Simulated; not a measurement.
# Ba_Zn in ZnO (P6_3mc), charge 0

How does the lattice of ZnO (P6_3mc) respond to Ba_Zn at charge 0, and which states lie at the filling edge? The model is a cell of 72 host atoms with 1 Zn taken out and 1 Ba put in.

Method: plane-wave PAW DFT, r2SCAN; relaxation and single points of a defect supercell.

## (1) The structure

The cell holds 72 atoms: 35 Zn, 36 O and 1 Ba. Its edges and angles: a = 9.705 Å, b = 9.705 Å, c = 10.424 Å, α = 90.0°, β = 90.0°, γ = 120.0°. It derives from ZnO (space group P6_3mc). Nearest the centre at fractional (0.444, 0.556, 0.500): Ba38 at 0.00 Å, O11 at 1.97 Å, O43 at 1.97 Å, O35 at 1.97 Å, O40 at 1.98 Å, Zn9 at 3.21 Å, Zn41 at 3.21 Å, Zn13 at 3.21 Å.

As a file:

```xyz
72
Lattice="9.7047 0.0000 0.0000 -4.8523 8.4045 0.0000 0.0000 0.0000 10.4244" Properties=species:S:1:pos:R:3 pbc="T T T"
Zn    1.6174    0.9338    2.6083
Zn    0.0000    1.8677    0.0022
O     1.6174    0.9338    4.5862
O     0.0000    1.8677    1.9801
Zn    1.6174    0.9338    7.8205
Zn    0.0000    1.8677    5.2144
O     1.6174    0.9338    9.7984
O     0.0000    1.8677    7.1923
Zn    0.0000    3.7353    2.6083
Zn   -1.6174    4.6692    0.0022
O     0.0000    3.7353    4.5862
O    -1.6174    4.6692    1.9801
Zn    0.0000    3.7353    7.8205
Zn   -1.6174    4.6692    5.2144
O     0.0000    3.7353    9.7984
O    -1.6174    4.6692    7.1923
Zn   -1.6174    6.5368    2.6083
Zn   -3.2349    7.4707    0.0022
O    -1.6174    6.5368    4.5862
O    -3.2349    7.4707    1.9801
Zn   -1.6174    6.5368    7.8205
Zn   -3.2349    7.4707    5.2144
O    -1.6174    6.5368    9.7984
O    -3.2349    7.4707    7.1923
Zn    4.8523    0.9338    2.6083
Zn    3.2349    1.8677    0.0022
O     4.8523    0.9338    4.5862
O     3.2349    1.8677    1.9801
Zn    4.8523    0.9338    7.8205
Zn    3.2349    1.8677    5.2144
O     4.8523    0.9338    9.7984
O     3.2349    1.8677    7.1923
Zn    3.2349    3.7353    2.6083
Zn    1.6174    4.6692    0.0022
O     3.2349    3.7353    4.5862
O     1.6174    4.6692    1.9801
Zn    3.2349    3.7353    7.8205
Ba    1.6174    4.6692    5.2144
O     3.2349    3.7353    9.7984
O     1.6174    4.6692    7.1923
Zn    1.6174    6.5368    2.6083
Zn    0.0000    7.4707    0.0022
O     1.6174    6.5368    4.5862
O     0.0000    7.4707    1.9801
Zn    1.6174    6.5368    7.8205
Zn    0.0000    7.4707    5.2144
O     1.6174    6.5368    9.7984
O     0.0000    7.4707    7.1923
Zn    8.0872    0.9338    2.6083
Zn    6.4698    1.8677    0.0022
O     8.0872    0.9338    4.5862
O     6.4698    1.8677    1.9801
Zn    8.0872    0.9338    7.8205
Zn    6.4698    1.8677    5.2144
O     8.0872    0.9338    9.7984
O     6.4698    1.8677    7.1923
Zn    6.4698    3.7353    2.6083
Zn    4.8523    4.6692    0.0022
O     6.4698    3.7353    4.5862
O     4.8523    4.6692    1.9801
Zn    6.4698    3.7353    7.8205
Zn    4.8523    4.6692    5.2144
O     6.4698    3.7353    9.7984
O     4.8523    4.6692    7.1923
Zn    4.8523    6.5368    2.6083
Zn    3.2349    7.4707    0.0022
O     4.8523    6.5368    4.5862
O     3.2349    7.4707    1.9801
Zn    4.8523    6.5368    7.8205
Zn    3.2349    7.4707    5.2144
O     4.8523    6.5368    9.7984
O     3.2349    7.4707    7.1923
```

Known beforehand: the electronic dielectric constant, (5.30, 5.30, 5.34), and the static one, (10.07, 10.07, 10.93), from a response run on this crystal (DFPT, PBEsol) at that run's own cell.

The cell's shortest repeat is 9.7 Å.

## (2) Relaxation, r2SCAN

Random displacements of about 0.05 Å break the site symmetry at the start, so that the relaxation can reach a distorted minimum if there is one. Forces are taken at one point at (¼, ¼, ¼).

The input, q0.relax/input.yaml:

```yaml
crystal:
  lattice:
    - [3.23489549, 0.0, 0.0]
    - [-1.61744775, 2.80150168, 0.0]
    - [0.0, 0.0, 5.2122085]
  atoms:
    - { symbol: Zn, position: [0.66666667, 0.33333333, 0.50041752] }
    - { symbol: Zn, position: [0.33333333, 0.66666667, 0.00041752] }
    - { symbol: O, position: [0.66666667, 0.33333333, 0.87989248] }
    - { symbol: O, position: [0.33333333, 0.66666667, 0.37989248] }
  supercell: [3, 3, 2]
  defects: [{ substitution: { at: 37, symbol: Ba } }]
basis:
  ecutwfc: 500
  xc_grid: 2
hamiltonian:
  xc: r2scan
  pseudopotentials: { kind: paw, paw: { folder: soft_1 } }
kpoints:
  mp_grid: { grid: [1, 1, 1], shift: [0.25, 0.25, 0.25] }
scf:
  occupations: { method: fixed }
  max_iter: 100
output:
  forces: true
  charged_corrections: { epsilon: [5.3, 5.3, 5.34], static_epsilon: [10.07, 10.07, 10.93] }
relax:
  f_tol: 0.02
  max_steps: 80
  random_displacement: { amplitude: 0.05, seed: 452 }
checkpoint:
  write: "../q0.relax.run"
  compress: false
  write_wavefunctions: true
  write_every: 100000
```

The run is started by

```sh
dft run input.yaml --threads 4 --pin off --max-ram 15073MiB --backend cpu --events-out ev --progress --plain --runs-dir out
```

Numbers of over 12 decimals in the logs are rounded to 6 here.

The log of the run:

```text
[... repeated set-up lines and file paths are left out, and long positions are rounded to six places ...]
Engine: dft, aarch64-unknown-linux-gnu
Pseudopotentials: kind: paw
Pseudopotential: Zn, paw, valence charge 12, recommended cutoff 500 eV (meta_gga), soft_1/Zn.paw
Pseudopotential: O, paw, valence charge 6, recommended cutoff 500 eV (meta_gga), soft_1/O.paw
Pseudopotential: Ba, paw, valence charge 10, recommended cutoff 500 eV (meta_gga), soft_1/Ba.paw
Functional definition: r2SCAN
  parameter k0 = 0.174
  parameter k1 = 0.065
  parameter a1 = 4.9479
  exchange = r2scan_x(k0 = k0, k1 = k1, a1 = a1)
  correlation = r2scan_c
Crystal: 72 atoms, lattice volume = 850.248 Å³
Basis set: ecut = 500 eV, 21561 PW (Γ), exchange–correlation on 144×144×160 points (8 copies of the dense FFT grid, shifted against one another)
Bands: 395, of which v1, the nominal top of the filled ones, is band 323 counted from 1 (322 counted from 0)
Symmetry: 1 space group operations
k-points: 1
Non-local potential: Zn, projectors of the file, l = 0: 2, l = 1: 2, l = 2: 3, l = 3: 1
Non-local potential: O, projectors of the file, l = 0: 2, l = 1: 2, l = 2: 1
Non-local potential: Ba, projectors of the file, l = 0: 3, l = 1: 2, l = 2: 2, l = 3: 2
PAW form: soft (Blöchl's): semilocal exchange-correlation on the pseudo side does not see the compensation charge
PAW frozen core: Zn, regenerated for the run's functional (the file was generated under x = pbe(κ = 0.804, μ = 0.219515), c = pbe(β = 0.066725))
PAW frozen core: O, regenerated for the run's functional (the file was generated under x = pbe(κ = 0.804, μ = 0.219515), c = pbe(β = 0.066725))
PAW frozen core: Ba, regenerated for the run's functional (the file was generated under x = pbe(κ = 0.804, μ = 0.219515), c = pbe(β = 0.066725))
PAW one-centre angular grid: Zn, 590 points (default); XC on 160 Gauss nodes
PAW one-centre angular grid: O, 302 points (default); XC on 160 Gauss nodes
PAW one-centre angular grid: Ba, 302 points (default); XC on 160 Gauss nodes
Initial density: superposition of atomic densities (chi_scale 0.1, normalization cell, long waves kept (reshape's long-wave potential 0.15 eV rms))
Initial wavefunctions: pseudopotential atomic-orbital guess
Functional: x = r2scan, c = r2scan; τ floored in thin density (d = 2e-4 eV/Å³)
SCF iter   1: F=—  HF=-142872.303176 eV  |F-HF|=—  |Δ(HF+E_count)|=         —  Δρ=1.23e-1  dr2=8.53e1  dr2_τ=2.25e0  ethr=3.10e-3  ⟨swp⟩=5.0  Hψ=1435  notcnv=0  defer=70
preconditioner: auto → Resta (q_TF=auto, 2.606 Å⁻¹)  ε∞=5.8  [insulator: Δε(μ)=2.878 eV  Ē_g=14.703 eV  n_scr=242 (ndim 8)  ℏωp=32.4 eV  f_vac=0.000  ε∞_Penn≈5.8]
SCF iter   2: F=—  HF=-142852.047234 eV  |F-HF|=—  |Δ(HF+E_count)|=    2.03e1  Δρ=3.26e-2  dr2=1.36e1  dr2_τ=3.91e-1  ethr=3.10e-3  ⟨swp⟩=3.0  Hψ=760  notcnv=0  defer=69
SCF iter   3: F=—  HF=-142850.012278 eV  |F-HF|=—  |Δ(HF+E_count)|=    2.03e0  Δρ=2.24e-2  dr2=4.97e0  dr2_τ=8.83e-2  ethr=2.10e-3  ⟨swp⟩=3.0  Hψ=762  notcnv=0  defer=68
SCF iter   4: F=—  HF=-142849.352538 eV  |F-HF|=—  |Δ(HF+E_count)|=   6.60e-1  Δρ=9.31e-3  dr2=5.07e-1  dr2_τ=1.45e-2  ethr=7.70e-4  ⟨swp⟩=3.0  Hψ=658  notcnv=0  defer=70
SCF iter   5: F=—  HF=-142849.498655 eV  |F-HF|=—  |Δ(HF+E_count)|=   1.46e-1  Δρ=4.87e-3  dr2=1.61e-1  dr2_τ=1.89e-2  ethr=7.85e-5  ⟨swp⟩=2.0  Hψ=756  notcnv=0  defer=70
SCF iter   6: F=—  HF=-142849.456559 eV  |F-HF|=—  |Δ(HF+E_count)|=   4.21e-2  Δρ=1.40e-3  dr2=1.11e-2  dr2_τ=4.02e-4  ethr=2.49e-5  ⟨swp⟩=2.0  Hψ=653  notcnv=0  defer=70
SCF iter   7: F=—  HF=-142849.462242 eV  |F-HF|=—  |Δ(HF+E_count)|=   5.68e-3  Δρ=5.60e-4  dr2=2.34e-3  dr2_τ=1.45e-4  ethr=1.72e-6  ⟨swp⟩=2.0  Hψ=654  notcnv=0  defer=70
SCF iter   8: F=—  HF=-142849.463301 eV  |F-HF|=—  |Δ(HF+E_count)|=   1.06e-3  Δρ=4.98e-4  dr2=1.38e-3  dr2_τ=1.35e-4  ethr=3.62e-7  ⟨swp⟩=2.0  Hψ=654  notcnv=0  defer=70
SCF iter   9: F=—  HF=-142849.462868 eV  |F-HF|=—  |Δ(HF+E_count)|=   4.33e-4  Δρ=1.21e-4  dr2=1.02e-4  dr2_τ=5.22e-6  ethr=2.13e-7  ⟨swp⟩=2.0  Hψ=651  notcnv=0  defer=70
SCF iter  10: F=—  HF=-142849.462868 eV  |F-HF|=—  |Δ(HF+E_count)|=   9.14e-7  Δρ=6.49e-5  dr2=2.22e-5  dr2_τ=1.27e-6  ethr=1.58e-8  ⟨swp⟩=2.0  Hψ=652  notcnv=0  defer=70
SCF iter  11: F=-142849.462864 eV  HF=-142849.462865 eV  |F-HF|=1.65e-6  |Δ(HF+E_count)|=   3.18e-6  Δρ=2.18e-5  dr2=2.79e-6  dr2_τ=1.02e-7  ethr=1.55e-9  ⟨swp⟩=4.0  Hψ=1328  notcnv=0
SCF 1 converged in 11 iterations: F = -142849.462864 eV  dr2 = 2.79e-6
  greatest PAW one-centre occupation: 0.987 electrons in one spin orbital (limit 2), on the Zn atom at site 49 (counted from 0), in its partial waves of l = 2
relax step   1: F+E_penalty+E_count = -142849.46286361 eV  Δ(F+E_penalty+E_count) = +0.000e0 eV  max|allowed force component| = 1.095e1 eV/Å  Δτ_max = 0.0000 Å  (11 SCF iters, dr2 threshold 1.00e-5 eV, accepted)
[... the SCF cycles and remarks between the steps are left out from here to the last step ...]
relax step   2: F+E_penalty+E_count = -142855.00391447 eV  Δ(F+E_penalty+E_count) = -5.541e0 eV  max|allowed force component| = 4.453e0 eV/Å  Δτ_max = 0.1949 Å  (7 SCF iters, dr2 threshold 1.00e-4 eV, accepted)
relax step   3: F+E_penalty+E_count = -142857.28200693 eV  Δ(F+E_penalty+E_count) = -2.278e0 eV  max|allowed force component| = 1.013e0 eV/Å  Δτ_max = 0.1949 Å  (7 SCF iters, dr2 threshold 1.00e-4 eV, accepted)
relax step   4: F+E_penalty+E_count = -142857.67038734 eV  Δ(F+E_penalty+E_count) = -3.884e-1 eV  max|allowed force component| = 1.983e-1 eV/Å  Δτ_max = 0.2000 Å  (7 SCF iters, dr2 threshold 6.41e-5 eV, accepted)
relax step   5: F+E_penalty+E_count = -142857.67854504 eV  Δ(F+E_penalty+E_count) = -8.158e-3 eV  max|allowed force component| = 3.597e-1 eV/Å  Δτ_max = 0.1301 Å  (8 SCF iters, dr2 threshold 2.46e-6 eV, accepted)
relax step   6: F+E_penalty+E_count = -142857.69463755 eV  Δ(F+E_penalty+E_count) = -1.609e-2 eV  max|allowed force component| = 9.703e-2 eV/Å  Δτ_max = 0.0740 Å  (7 SCF iters, dr2 threshold 8.09e-6 eV, accepted)
relax step   7: F+E_penalty+E_count = -142857.69750185 eV  Δ(F+E_penalty+E_count) = -2.864e-3 eV  max|allowed force component| = 3.000e-2 eV/Å  Δτ_max = 0.0084 Å  (7 SCF iters, dr2 threshold 6.85e-7 eV, accepted)
SCF iter   1: F=—  HF=-142857.696785 eV  |F-HF|=—  |Δ(HF+E_count)|=         —  Δρ=1.86e-4  dr2=1.84e-4  dr2_τ=7.91e-4  ethr=2.61e-7  ⟨swp⟩=4.0  Hψ=893  notcnv=0  defer=70
SCF iter   2: F=—  HF=-142857.696975 eV  |F-HF|=—  |Δ(HF+E_count)|=   1.90e-4  Δρ=9.78e-5  dr2=4.34e-5  dr2_τ=1.40e-6  ethr=2.84e-8  ⟨swp⟩=2.0  Hψ=754  notcnv=0  defer=69
SCF iter   3: F=—  HF=-142857.697667 eV  |F-HF|=—  |Δ(HF+E_count)|=   6.92e-4  Δρ=3.04e-5  dr2=7.18e-6  dr2_τ=7.16e-7  ethr=6.71e-9  ⟨swp⟩=2.0  Hψ=620  notcnv=0  defer=66
SCF iter   4: F=—  HF=-142857.697666 eV  |F-HF|=—  |Δ(HF+E_count)|=   8.70e-7  Δρ=8.67e-6  dr2=8.88e-7  dr2_τ=4.91e-8  ethr=1.11e-9  ⟨swp⟩=2.0  Hψ=649  notcnv=0  defer=66
SCF iter   5: F=—  HF=-142857.697666 eV  |F-HF|=—  |Δ(HF+E_count)|=   4.81e-8  Δρ=4.56e-6  dr2=2.08e-7  dr2_τ=5.02e-9  ethr=1.37e-10  ⟨swp⟩=2.0  Hψ=652  notcnv=0  defer=66
SCF iter   6: F=-142857.697666 eV  HF=-142857.697666 eV  |F-HF|=6.32e-8  |Δ(HF+E_count)|=   1.10e-8  Δρ=2.95e-6  dr2=6.12e-8  dr2_τ=2.80e-9  ethr=1.55e-11  ⟨swp⟩=4.0  Hψ=1328  notcnv=0
SCF 8 converged in 6 iterations: F = -142857.697666 eV  dr2 = 6.12e-8
relax step   8: F+E_penalty+E_count = -142857.69766629 eV  Δ(F+E_penalty+E_count) = -1.644e-4 eV  max|allowed force component| = 4.976e-3 eV/Å  Δτ_max = 0.0024 Å  (6 SCF iters, accepted)
NSCF: frozen V_eff on 1 k-points
the band table was solved once a step of the walk had ended and its energy, with any forces and stress, was formed, with the checks that follow a solve (1568 applications of the Hamiltonian). They found nothing against the state; [...]
iter 1 solved again at ethr=9.46e-12 eV; its pass at ethr=3.10e-3 eV (dr2=6.11e-8 eV) is discarded
SCF iter   1: F=—  HF=-142857.697666 eV  |F-HF|=—  |Δ(HF+E_count)|=         —  Δρ=2.95e-6  dr2=6.11e-8  dr2_τ=2.80e-9  ethr=9.46e-12  ⟨swp⟩=1.0  Hψ=1099  notcnv=0
SCF iter   2: F=-142857.697666 eV  HF=-142857.697666 eV  |F-HF|=8.38e-9  |Δ(HF+E_count)|=   1.52e-8  Δρ=1.12e-6  dr2=1.70e-8  dr2_τ=5.56e-10  ethr=9.46e-12  ⟨swp⟩=3.0  Hψ=1013  notcnv=0
SCF 9 converged in 2 iterations: F = -142857.697666 eV  dr2 = 1.70e-8
NSCF: frozen V_eff on 1 k-points
the band table was solved once a step of the walk had ended and its energy, with any forces and stress, was formed, with the checks that follow a solve (1122 applications of the Hamiltonian). They found nothing against the state; [...]
SCF converged after 2 iterations
Free energy (F): -142857.697666 eV
Harris-Foulkes:  -142857.697666 eV  (|F-HF|=8.38e-9)
Internal energy: -142857.697666 eV  (E = F + TS)
E sigma→0 (E₀):  -142857.697666 eV
Fermi energy:    7.093057 eV
--- Per-component energies (eV) ---
  E_band       = 989.483239
  E_kinetic    = 11379.281497
  E_local      = -78920.960545  (includes V_loc(G=0)·N_el)
  E_nonlocal   = 31076.223122
  E_hartree    = 29891.821955
  E_xc         = -5168.924660
  E_vxc        = -5587.954768  (∫ρ·V_xc dr)
  E_paw        = -78313.201369  (= ΣΔE_a)
  E_vpaw       = -17068.760731  (= ΣTr[D̂ρ^β])
  E_aug_tail   = 0.011516  (compensation charges beyond the density's cutoff)
  E_vtau       = 327.998108  (kinetic-family band-sum trace: ∫τ·v_τ [+ j·A + Jᵃ·Aᵃ] dr)
  E_ewald      = -52794.478131
  E_core_change = -7.471052  (= ΣΔE_core)
  E_smearing   = -0.000000  (= −TS)
  E_closure    = -0.000000  (closes the sum)
  Σ components = -142857.697666   (vs F -142857.697666, Δ=0.00e0)
--- Forces (eV/Å), atoms counted from 1 ---
  atom   1  Zn     0.00097897    -0.00128994     0.00156774
  atom   2  Zn    -0.00105881     0.00032775     0.00148472
  [... 6 atoms left out ...]
  atom   9  Zn    -0.00201405    -0.00152631     0.00029954
  [... 1 atom left out ...]
  atom  11  O     -0.00048685    -0.00015648    -0.00425935
  [... 1 atom left out ...]
  atom  13  Zn     0.00351350     0.00060094    -0.00051579
  [... 19 atoms left out ...]
  atom  33  Zn     0.00338032    -0.00101367    -0.00014356
  [... 1 atom left out ...]
  atom  35  O      0.00105764    -0.00095216    -0.00304490
  [... 2 atoms left out ...]
  atom  38  Ba     0.00327538    -0.00230458     0.00490659
  [... 1 atom left out ...]
  atom  40  O      0.00054888     0.00055037    -0.00026742
  atom  41  Zn     0.00028340     0.00307981    -0.00055414
  [... 1 atom left out ...]
  atom  43  O     -0.00066150    -0.00022913    -0.00417925
  [... 1 atom left out ...]
  atom  45  Zn    -0.00113258    -0.00498668     0.00009353
  [... 27 atoms left out ...]
  max |Σ_I F_I| component: 4.35e-3 eV/Å
--- Band table (eV) ---
  k-point 0: bands = ["-18.4484", "-11.8288", "-11.7209", "-11.6832", [... 387 left out ...] "17.6421", "17.8028", "17.8955", "18.0029"]
--- Relaxed structure (8 steps of the walk, 8 accepted, 0 SCFs on fresh bases) ---
  F+E_penalty+E_count = -142857.69766629 eV   max|allowed force component| = 4.976e-3 eV/Å
  atoms:
    - { symbol: Zn, position: [0.222314, 0.110397, 0.251470] }
    - { symbol: Zn, position: [0.107612, 0.215812, 0.000788] }
    [... 6 atoms left out ...]
    - { symbol: Zn, position: [0.216516, 0.441402, 0.238023] }
    [... 1 atom left out ...]
    - { symbol: O, position: [0.180369, 0.423931, 0.422297] }
    [... 1 atom left out ...]
    - { symbol: Zn, position: [0.213520, 0.439809, 0.767039] }
    [... 19 atoms left out ...]
    - { symbol: Zn, position: [0.559076, 0.440999, 0.237918] }
    [... 1 atom left out ...]
    - { symbol: O, position: [0.576684, 0.423397, 0.422446] }
    [... 2 atoms left out ...]
    - { symbol: Ba, position: [0.444835, 0.555286, 0.512410] }
    [... 1 atom left out ...]
    - { symbol: O, position: [0.444807, 0.555422, 0.749748] }
    - { symbol: Zn, position: [0.558747, 0.783619, 0.238102] }
    [... 1 atom left out ...]
    - { symbol: O, position: [0.576172, 0.819817, 0.422365] }
    [... 1 atom left out ...]
    - { symbol: Zn, position: [0.560416, 0.786717, 0.767013] }
    [... 27 atoms left out ...]
```

Run time: 3.9 min. Hardware: 4 threads of Arm Neoverse V2, shared host; peak memory 2.7 GiB.

The steps of the relaxation:

```
step  energy less that of the first step (eV)  largest force component (eV/Å)
   1                                   0.0000                         10.9508
   2                                  -5.5410                          4.4527
   3                                  -7.8191                          1.0128
   4                                  -8.2075                          0.1983
   5                                  -8.2157                          0.3597
   6                                  -8.2318                          0.0970
   7                                  -8.2346                          0.0300
   8                                  -8.2348                          0.0050
```

The atoms that moved most (Å, from the sites as typed, ahead of the random displacement):

| atom | dx | dy | dz | length |
| --- | --- | --- | --- | --- |
| O40 | 0.003 | -0.001 | 0.622 | 0.622 |
| O43 | -0.005 | 0.353 | -0.185 | 0.399 |
| O11 | -0.308 | -0.172 | -0.185 | 0.399 |
| O35 | 0.306 | -0.177 | -0.184 | 0.398 |
| Zn37 | 0.070 | -0.040 | 0.173 | 0.191 |
| Zn45 | 0.003 | 0.075 | 0.174 | 0.189 |
| Zn13 | -0.063 | -0.039 | 0.174 | 0.189 |
| O15 | -0.055 | -0.028 | 0.149 | 0.162 |

The largest force component ends at 0.0050 eV/Å, within the tolerance of 0.02 eV/Å. The energy fell by 8.23 eV, counted from the randomly displaced start.

Neighbours of Ba38 at the end:

```
atom  distance (Å)
 O35         2.407
 O11         2.413
 O43         2.413
 O40         2.474
Zn37         3.289
Zn62         3.290
Zn30         3.290
Zn13         3.290
Zn45         3.291
Zn70         3.294
 Zn6         3.294
Zn14         3.299
Zn46         3.300
 O36         3.335
```

(Continued in part 2 of 2.)

[Logs are printed without paths, hosts, clocks, repeated set-up lines and the standing remarks that a program may print on its own settings, such as how far it seeks lower states.]

[Hosts, paths, dates, database ids (printed as entryN), source tags and the programs' standing remarks are cut or masked in the printed files.]

[A defect's name tells the site on which it was built; relaxed atoms can leave that site.]

[For some hosts the program warned that the k-mesh of the response run may be too coarse for force constants and the static dielectric constant; such warnings are not shown here.]
